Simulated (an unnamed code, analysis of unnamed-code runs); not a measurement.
# Migration in Mg2P2O7 (C2/m): V_O hop (2.4 Å), charge 0

Wanted: path and barrier of a jump of O in Mg2P2O7 (C2/m) at charge 0. The case: V_O hop (2.4 Å), in a cell of 88 host atoms with 1 O taken out.

Calculated with the unnamed code; plane-wave PAW DFT, PBEsol; nudged elastic band between two relaxed defect structures.

Most raw output is cut from this account.

### Step 1. The structure

The cell holds 87 atoms: 16 Mg, 16 P and 55 O. Its edges and angles: a = 10.531 Å, b = 10.531 Å, c = 9.025 Å, α = 98.2°, β = 98.2°, γ = 104.3°. It derives from Mg2P2O7 (space group C2/m). Nearest the centre at fractional (0.596, 0.596, 0.553): P70 at 0.97 Å, O87 at 1.22 Å, O72 at 2.22 Å, O73 at 2.22 Å, P14 at 2.65 Å, Mg78 at 2.82 Å, Mg79 at 2.82 Å, O83 at 3.00 Å.

The cell's shortest repeat is 9.0 Å.

### Step 2. Relaxation of the start point, charge 0

The ends come first: from an unrelaxed start the top is counted from too high an energy, and the barrier comes out too low. Small random displacements break the symmetry of the ideal sites, so that the defect can distort if it gains by it.

q0.start/input.yaml reads:

```yaml
crystal:
  lattice:
    - [6.46385599, -8.3141615, 0.00417408]
    - [6.46385599, 8.3141615, 0.00417408]
    - [-2.10661463, 0.0, 8.77548589]
  atoms:
    - { symbol: Mg, position: [0.34413376, 0.15586624, 0.25] }
    - { symbol: Mg, position: [0.15586624, 0.34413376, 0.25] }
    - { symbol: P, position: [0.38944968, 0.38944968, 0.04690685] }
    - { symbol: P, position: [0.11055032, 0.11055032, 0.45309315] }
    - { symbol: O, position: [0.46271106, 0.3097696, 0.14011536] }
    - { symbol: O, position: [0.1902304, 0.03728894, 0.35988464] }
    - { symbol: O, position: [0.03728894, 0.1902304, 0.35988464] }
    - { symbol: O, position: [0.3097696, 0.46271106, 0.14011536] }
[... 75 atom lines left out ...]
    - { symbol: O, position: [0.53728894, 0.6902304, 0.85988464] }
    - { symbol: O, position: [0.8097696, 0.96271106, 0.64011536] }
    - { symbol: O, position: [0.80885577, 0.80885577, 0.89301483] }
    - { symbol: O, position: [0.69114423, 0.69114423, 0.60698517] }
basis:
  ecutwfc: 420
  xc_grid: 2
hamiltonian:
  xc: pbesol
kpoints:
  mp_grid: { grid: [1, 1, 1], shift: [0.25, 0.25, 0.25] }
scf:
  occupations: { method: fixed }
  max_iter: 150
output:
  forces: true
relax:
  f_tol: 0.02
  max_steps: 70
  random_displacement: { amplitude: 0.03, seed: 4457 }
```

On the command line:

```sh
> dft run input.yaml --threads 32 --pin off --max-ram 84787MiB --backend cuda --events-out ev --progress --plain --runs-dir out --max-vram 78GiB
```

Run time: 13 s. Hardware: 1 × NVIDIA GB200 with 32 threads of Arm Neoverse V2, shared host; peak memory 1.4 GiB; 49 s of CPU time.

Relaxation path:

```
step  energy less that of the first step (eV)  largest force component (eV/Å)
   1                                   0.0000                          2.7827
   5                                  -2.3196                          1.4571
   9                                  -2.4248                          0.0121
  13                                  -2.4300                          0.0356
  17                                  -2.4348                          0.0155
  21                                  -2.4354                          0.0131
```

Relaxation step 5 was tried and not accepted.

The atoms that moved most (Å, from the sites as typed, ahead of the random displacement, the mean shift of all atoms taken out):

```
atom      dx      dy      dz  length
 P70  -0.508   0.000   0.128   0.523
 O73  -0.498  -0.009   0.124   0.513
 O64   0.021  -0.504  -0.093   0.512
 O72  -0.487   0.009   0.125   0.503
 O42   0.018   0.478  -0.064   0.482
 O53   0.022   0.359  -0.083   0.369
 O87  -0.349   0.002   0.057   0.354
 O41   0.321  -0.049  -0.094   0.338
```

Neighbours of O87 at the end:

```
atom  distance (Å)
 P70         1.551
Mg78         2.075
Mg79         2.077
 O72         2.528
 O73         2.531
 O86         2.717
 O84         2.882
 O83         2.885
 O38         2.943
```

Among the atoms that came to bonding distance: P14–P70 2.30 Å (from 3.16).

This step gave:

```
free energy                                                                                       : -73364.9258 eV
r.m.s. move of the farther half of the atoms                                                      : 0.1405 Å
largest move from the ideal geometry of this structure, a common shift of the far atoms taken out : 0.5512 Å
```

The relaxation gained 2.435 eV and ended with a largest force component of 0.013 eV/Å.

### Step 3. Relaxation of the end point, charge 0

The end point is relaxed in the same cell and settings, so that the two energies compare. Atoms more than 3.2 Å from the middle of the hop start where the first relaxation left them, the nearer ones on or close to their ideal places, with small random displacements.

q0.end/input.yaml reads:

```yaml
crystal:
  lattice:
    - [6.46385599, -8.3141615, 0.00417408]
    - [6.46385599, 8.3141615, 0.00417408]
    - [-2.10661463, 0.0, 8.77548589]
  atoms:
    - { symbol: Mg, position: [0.33799281, 0.15208348, 0.25481009] }
    - { symbol: Mg, position: [0.15199768, 0.33764621, 0.25472107] }
[... 11 atom lines left out ...]
    - { symbol: P, position: [0.38944968, 0.38944968, 0.54690685] }
[... 4 atom lines left out ...]
    - { symbol: O, position: [0.32464831, 0.47715412, 0.63371598] }
[... 18 atom lines left out ...]
    - { symbol: O, position: [0.46271106, 0.8097696, 0.64011536] }
[... 24 atom lines left out ...]
    - { symbol: O, position: [0.8097696, 0.46271106, 0.64011536] }
[... 6 atom lines left out ...]
    - { symbol: P, position: [0.61055032, 0.61055032, 0.45309315] }
[... 1 atom line left out ...]
    - { symbol: O, position: [0.6902304, 0.53728894, 0.35988464] }
    - { symbol: O, position: [0.53728894, 0.6902304, 0.35988464] }
[... 4 atom lines left out ...]
    - { symbol: Mg, position: [0.84413376, 0.65586624, 0.75] }
    - { symbol: Mg, position: [0.65586624, 0.84413376, 0.75] }
[... 3 atom lines left out ...]
    - { symbol: O, position: [0.6902304, 0.53728894, 0.85988464] }
    - { symbol: O, position: [0.53728894, 0.6902304, 0.85988464] }
[... 2 atom lines left out ...]
    - { symbol: O, position: [0.5, 0.5, 0.5] }
basis:
  ecutwfc: 420
  xc_grid: 2
hamiltonian:
  xc: pbesol
kpoints:
  mp_grid: { grid: [1, 1, 1], shift: [0.25, 0.25, 0.25] }
scf:
  occupations: { method: fixed }
  max_iter: 150
output:
  forces: true
relax:
  f_tol: 0.02
  max_steps: 70
  random_displacement: { amplitude: 0.01, seed: 4457 }
```

The job ended after 11 s (1 × NVIDIA GB200 with 32 threads; peak memory 1.3 GiB; 47 s of CPU time).

The steps of the relaxation:

```
step  energy less that of the first step (eV)  largest force component (eV/Å)
   1                                   0.0000                          4.2122
   5                                  -2.5591                          0.5447
   9                                  -2.6420                          0.0146
  13                                  -2.6426                          0.0860
  17                                  -2.6459                          0.0188
```

Relaxation step 13 was tried and not accepted.

The atoms that moved most (Å, from the sites as typed, ahead of the random displacement):

```
atom      dx      dy      dz  length
 O42   0.018  -0.586   0.096   0.594
 O64   0.006   0.378   0.024   0.378
 O31   0.007   0.327   0.002   0.327
  O9   0.028  -0.234   0.218   0.321
 O75   0.038  -0.040  -0.313   0.318
 O60  -0.290  -0.057   0.088   0.308
Mg23   0.279  -0.047  -0.055   0.288
Mg46   0.272   0.050  -0.057   0.282
```

Neighbours of O87 at the end:

```
atom  distance (Å)
 P14         1.566
 P70         1.665
 O10         2.488
 O19         2.498
 O16         2.501
 O73         2.515
 O72         2.518
 O84         3.352
 O83         3.366
 O38         3.381
Mg34         3.384
Mg57         3.394
```

Numbers from this step:

```
free energy                                                                                       : -73364.0545 eV
r.m.s. move of the farther half of the atoms                                                      : 0.08722 Å
largest move from the ideal geometry of this structure, a common shift of the far atoms taken out : 0.2741 Å
```

The relaxation gained 2.646 eV and ended with a largest force component of 0.019 eV/Å. The end lies 0.871 eV above the start.

### Step 4. Nudged elastic band, charge 0

5 movable images are laid between the ends on a pair-potential path, which keeps atoms from colliding in the first guess. Each image feels the true force across the path and a spring force along it. The highest image is set to climb to the top of the path.

This step: plane-wave PAW DFT, PBEsol; nudged elastic band between two relaxed defect structures.

q0.neb/input.yaml reads:

```yaml
crystal:
  lattice:
    - [6.46385599, -8.3141615, 0.00417408]
    - [6.46385599, 8.3141615, 0.00417408]
    - [-2.10661463, 0.0, 8.77548589]
  atoms:
    - { symbol: Mg, position: [0.34120966, 0.15524761, 0.25283104] }
    - { symbol: Mg, position: [0.15521454, 0.34081035, 0.25274201] }
    - { symbol: P, position: [0.38593968, 0.386395, 0.04898296] }
    - { symbol: P, position: [0.1106898, 0.11087101, 0.45689203] }
    - { symbol: O, position: [0.45313238, 0.29875512, 0.13650214] }
    - { symbol: O, position: [0.18957966, 0.03851716, 0.36197726] }
    - { symbol: O, position: [0.03872836, 0.19031259, 0.36231378] }
    - { symbol: O, position: [0.29765732, 0.45285603, 0.13631978] }
    - { symbol: O, position: [-0.00403063, -0.0085668, -0.02881813] }
    - { symbol: O, position: [0.32588513, 0.32587434, 0.38830557] }
    - { symbol: O, position: [0.18451002, 0.18414431, 0.10283835] }
    - { symbol: Mg, position: [0.35287093, 0.16507468, 0.74405479] }
    - { symbol: Mg, position: [0.16427317, 0.35223908, 0.74423934] }
    - { symbol: P, position: [0.41370504, 0.41375815, 0.53861654] }
    - { symbol: P, position: [0.11144749, 0.11040405, 0.94346578] }
    - { symbol: O, position: [0.4799086, 0.327777, 0.63185869] }
    - { symbol: O, position: [0.19376091, 0.03953933, 0.85098569] }
    - { symbol: O, position: [0.0386749, 0.191834, 0.85193814] }
    - { symbol: O, position: [0.32786516, 0.48031826, 0.63173692] }
    - { symbol: O, position: [0.00080784, 0.00114449, 0.50940805] }
    - { symbol: O, position: [0.3137413, 0.31407378, 0.8881713] }
    - { symbol: O, position: [0.19612984, 0.19627854, 0.60536437] }
    - { symbol: Mg, position: [0.32682207, 0.6403153, 0.25954363] }
    - { symbol: Mg, position: [0.16192829, 0.84801211, 0.24960272] }
    - { symbol: P, position: [0.39067025, 0.89897574, 0.04767102] }
    - { symbol: P, position: [0.10260423, 0.62038633, 0.45487919] }
    - { symbol: O, position: [0.47915129, 0.83282052, 0.1396608] }
    - { symbol: O, position: [0.17254916, 0.53371456, 0.36325665] }
    - { symbol: O, position: [0.04550033, 0.7097885, 0.35953964] }
    - { symbol: O, position: [0.30420936, 0.96180708, 0.14228828] }
    - { symbol: O, position: [0.02018064, 0.48085798, -0.00755174] }
    - { symbol: O, position: [0.31284471, 0.80917183, 0.39372901] }
    - { symbol: O, position: [0.19291546, 0.68856555, 0.10759031] }
    - { symbol: Mg, position: [0.34604723, 0.6621021, 0.7513326] }
    - { symbol: Mg, position: [0.14646812, 0.83877774, 0.76139729] }
    - { symbol: P, position: [0.40052784, 0.88958332, 0.54421581] }
    - { symbol: P, position: [0.11646565, 0.60684222, 0.95211845] }
    - { symbol: O, position: [0.45794973, 0.80516586, 0.64650133] }
    - { symbol: O, position: [0.2027392, 0.54520252, 0.85640435] }
    - { symbol: O, position: [0.03337339, 0.6815683, 0.86279871] }
    - { symbol: O, position: [0.33607779, 0.98314658, 0.62970621] }
    - { symbol: O, position: [-0.02826164, 0.52924795, 0.49303787] }
    - { symbol: O, position: [0.30861336, 0.81273253, 0.89667837] }
    - { symbol: O, position: [0.18603818, 0.69601302, 0.60937374] }
    - { symbol: Mg, position: [0.84846298, 0.16239929, 0.24940794] }
    - { symbol: Mg, position: [0.64138172, 0.3280348, 0.25834952] }
    - { symbol: P, position: [0.89792156, 0.39047871, 0.04804913] }
    - { symbol: P, position: [0.62071252, 0.10247372, 0.45386338] }
    - { symbol: O, position: [0.96186614, 0.30461815, 0.14241682] }
    - { symbol: O, position: [0.7114979, 0.04669387, 0.35936012] }
    - { symbol: O, position: [0.53398446, 0.17232387, 0.36227678] }
    - { symbol: O, position: [0.8300827, 0.47716882, 0.14042697] }
    - { symbol: O, position: [0.47878321, 0.02199095, -0.00918209] }
    - { symbol: O, position: [0.80927632, 0.31312215, 0.39394553] }
    - { symbol: O, position: [0.68839986, 0.19230308, 0.10758424] }
    - { symbol: Mg, position: [0.83904646, 0.14735126, 0.75999848] }
    - { symbol: Mg, position: [0.66160657, 0.34608339, 0.75156175] }
    - { symbol: P, position: [0.88903924, 0.39951215, 0.54527423] }
    - { symbol: P, position: [0.60644077, 0.11686909, 0.95178541] }
    - { symbol: O, position: [0.98055105, 0.33311831, 0.6314491] }
    - { symbol: O, position: [0.68067236, 0.03329879, 0.8624567] }
    - { symbol: O, position: [0.5458677, 0.20428807, 0.85682527] }
    - { symbol: O, position: [0.80468182, 0.45769868, 0.64699061] }
    - { symbol: O, position: [0.53042002, -0.03011212, 0.48973123] }
    - { symbol: O, position: [0.81268739, 0.30851367, 0.89661171] }
    - { symbol: O, position: [0.69488655, 0.18562282, 0.60904621] }
    - { symbol: Mg, position: [0.855867, 0.66752898, 0.24303632] }
    - { symbol: Mg, position: [0.66864077, 0.85738124, 0.24241205] }
    - { symbol: P, position: [0.89173061, 0.89075201, 0.03815947] }
    - { symbol: P, position: [0.57390815, 0.57393295, 0.46797656] }
    - { symbol: O, position: [0.96781715, 0.81529403, 0.13425912] }
    - { symbol: O, position: [0.65456486, 0.5027817, 0.37449286] }
    - { symbol: O, position: [0.50188602, 0.65374025, 0.37430853] }
    - { symbol: O, position: [0.81765674, 0.96904494, 0.13359754] }
    - { symbol: O, position: [0.5029346, 0.50413858, 0.02554106] }
    - { symbol: O, position: [0.80576407, 0.80608013, 0.39515278] }
    - { symbol: O, position: [0.6935622, 0.69402711, 0.11495412] }
    - { symbol: Mg, position: [0.83455742, 0.64883552, 0.74981591] }
    - { symbol: Mg, position: [0.64878799, 0.83503649, 0.74990955] }
    - { symbol: P, position: [0.88685261, 0.88708122, 0.54901112] }
    - { symbol: P, position: [0.60869396, 0.60923939, 0.9638449] }
    - { symbol: O, position: [0.95625889, 0.80470596, 0.64257572] }
    - { symbol: O, position: [0.68745143, 0.53431492, 0.87213972] }
    - { symbol: O, position: [0.53422156, 0.68808976, 0.87179543] }
    - { symbol: O, position: [0.80464675, 0.95648231, 0.64281674] }
    - { symbol: O, position: [0.80334538, 0.80336256, 0.89165393] }
    - { symbol: O, position: [0.6653046, 0.66556159, 0.61381962] }
basis:
  ecutwfc: 420
  xc_grid: 2
hamiltonian:
  xc: pbesol
kpoints:
  mp_grid: { grid: [1, 1, 1], shift: [0.25, 0.25, 0.25] }
scf:
  occupations: { method: fixed }
  max_iter: 150
output:
  forces: true
neb:
  images: 5
  f_tol: 0.04
  climbing: true
  initial_path: idpp
  max_iterations: 45
  order_check: false
  final_atoms:
    - { symbol: Mg, position: [0.34963791, 0.16168798, 0.24601725] }
    - { symbol: Mg, position: [0.1622206, 0.34873892, 0.2491228] }
[... 11 atom lines left out ...]
    - { symbol: P, position: [0.39883504, 0.39824714, 0.54450808] }
[... 1 atom line left out ...]
    - { symbol: O, position: [0.4679887, 0.31504984, 0.63819899] }
[... 2 atom lines left out ...]
    - { symbol: O, position: [0.3140873, 0.46683688, 0.63675605] }
[... 18 atom lines left out ...]
    - { symbol: O, position: [0.46592046, 0.81155129, 0.63718015] }
[... 24 atom lines left out ...]
    - { symbol: O, position: [0.81784495, 0.46878508, 0.63916405] }
[... 6 atom lines left out ...]
    - { symbol: P, position: [0.63032282, 0.62964863, 0.46612202] }
[... 1 atom line left out ...]
    - { symbol: O, position: [0.69707838, 0.54505729, 0.35812395] }
    - { symbol: O, position: [0.54622322, 0.6978107, 0.35911572] }
[... 4 atom lines left out ...]
    - { symbol: Mg, position: [0.85384193, 0.65848772, 0.7521256] }
    - { symbol: Mg, position: [0.65507016, 0.85091102, 0.75341796] }
[... 4 atom lines left out ...]
    - { symbol: O, position: [0.54273967, 0.69474212, 0.85318113] }
[... 2 atom lines left out ...]
    - { symbol: O, position: [0.51075944, 0.5112868, 0.5074923] }
```

Elapsed: 54 s, on 1 × NVIDIA GB200 with 32 threads; peak memory 1.9 GiB; 3.8 min of CPU time.

The path, image by image:

```
image  path (Å)  energy (eV)      O87: x, y, z (Å)
    0     0.000       0.0000   7.309, 0.002, 5.392
    1     0.615       0.0080  7.344, -0.001, 5.383
    2     1.229       0.3290  7.267, -0.005, 5.386
    3     1.843       2.0020  6.969, -0.007, 5.371
    4     2.457       3.7420  6.590, -0.007, 5.212
    5     3.335       1.3810  5.839, -0.003, 4.898
    6     4.212       0.8710   5.537, 0.004, 4.458
```

Numbers from this step:

```
free energy      : -73361.1839 eV
barrier forward  : 3.742 eV
barrier backward : 2.871 eV
end less start   : 0.8713 eV
hop length       : 2.003 Å
```

Track of the atom that was set to move:

```
image  x (Å)   y (Å)  z (Å)  nearest neighbour  distance (Å)
    0  7.309   0.002  5.392                  P         1.551
    1  7.344  -0.001  5.383                  P         1.551
    2  7.267  -0.005  5.386                  P         1.537
    3  6.969  -0.007  5.371                  P         1.498
    4   6.59  -0.007  5.212                  P         1.519
    5  5.839  -0.003  4.898                  P          1.67
    6  5.537   0.004  4.458                  P         1.566
```

The band met its tolerance of 0.04 eV/Å after 30 iterations, with image 4 on top (the start counts as 0). O87, which moves farthest between the ends, has 1 P at 1.55 Å nearest at the start and 1 P at 1.52 Å at the top.

[end of part 1 of 2]

[Logs are printed without paths, hosts, clocks, repeated set-up lines and the standing remarks that a program may print on its own settings, such as how far it seeks lower states.]

[Hosts, paths, dates, database ids (printed as entryN), source tags and the programs' standing remarks are cut or masked in the printed files.]
